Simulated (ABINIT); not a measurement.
Two runs on LiHF2 (C2/m).

It takes space group C2/m (No. 12, monoclinic). The conventional cell has a = 5.095 Å, b = 3.070 Å, c = 4.903 Å, α = 90.00°, β = 121.02°, γ = 90.00°. Li has 6 F at 2.00 to 2.04 Å nearest. H has 2 F at 1.14 Å nearest. Nearest to F lie 1 H at 1.14 Å and 3 Li at 2.00 to 2.04 Å. Farther neighbours and most contacts between anions are not listed.

```
Li H F
1.0
     2.54750   -1.53490    0.00000
     2.54750    1.53490    0.00000
    -2.52694    0.00000    4.20152
Li H F
1 1 2
Direct
  0.00000 0.00000 0.00000
  0.00000 0.00000 0.50000
  0.20980 0.20980 0.75070
  0.79020 0.79020 0.24930
```

The cell and positions are those that the Materials Project relaxed with its own functionals (PBE, PBE+U or r2SCAN), kept fixed.

The first (ABINIT, G0W0 on PBEsol, norm-conserving files, 4×4×2 mesh, 30 bands, screening to 106.1 eV, Godby-Needs plasmon pole) moved the gap on the mesh from 8.41 eV to 12.64 eV.

Question: What gap does the second give (ABINIT, evGW0 on PBEsol, norm-conserving files, 4×4×2 mesh, 30 bands, screening to 106.1 eV, Godby-Needs plasmon pole, carried to self-consistency)?

13.23 eV, that is +0.59 eV from the first. Updating the levels in G widens the gap a little.

The 4×4×2 mesh is coarse for this cell, which bears on the long-range parts of exchange and screening.

Measured cost of this study's runs, whether or not they are used above (ABINIT, PBEsol, LiHF2, 4 atoms, cutoff 36 Ha), all on 4 MPI ranks of Intel Xeon Platinum 8259CL at 2.50GHz (Skylake/Cascade Lake), shared host:

| run | k-mesh | bands | screening cutoff | frequencies | runs | wall time |
| --- | --- | --- | --- | --- | --- | --- |
| SCF | 8×8×6 | – | – | – | 1 | 53 s |
| states at fixed density | 4×4×2 | 34 | – | – | 1 | 9 s |
| screening | 4×4×2 | 30 | 3.9 Ha | plasmon pole | 1 | 7.9 s |
| G0W0 self-energy | 4×4×2 | 30 | 3.9 Ha | plasmon pole | 1 | 3.8 s |
| evGW0 self-energy, one cycle | 4×4×2 | 30 | 3.9 Ha | plasmon pole | 3 | 32 s each |

Each time is that of one step. Some steps read the files of earlier runs, which need not all be listed here.

[Paths, hosts, dates, memory and timing lines, banners, echoed tables and standing remarks are left out of the program output.]

[Logs are printed without paths, hosts, clocks, repeated set-up lines and the standing remarks that a program may print on its own settings, such as how far it seeks lower states.]

[Runs of the session that timed out or met a known fault of the program may be left out.]

[Hosts, paths, dates, database ids (printed as entryN), source tags and the programs' standing remarks are cut or masked in the printed files.]

[G0W0 gaps are taken among the corrected bands and points alone; a level outside them can change the order at an edge.]

[Where the unnamed code stands beside ABINIT at settings called matched, ABINIT's density can come from a denser mesh and the files from another edition; pairs whose starting gaps differed by over 0.03 eV were left out, so agreement reads better than it is.]
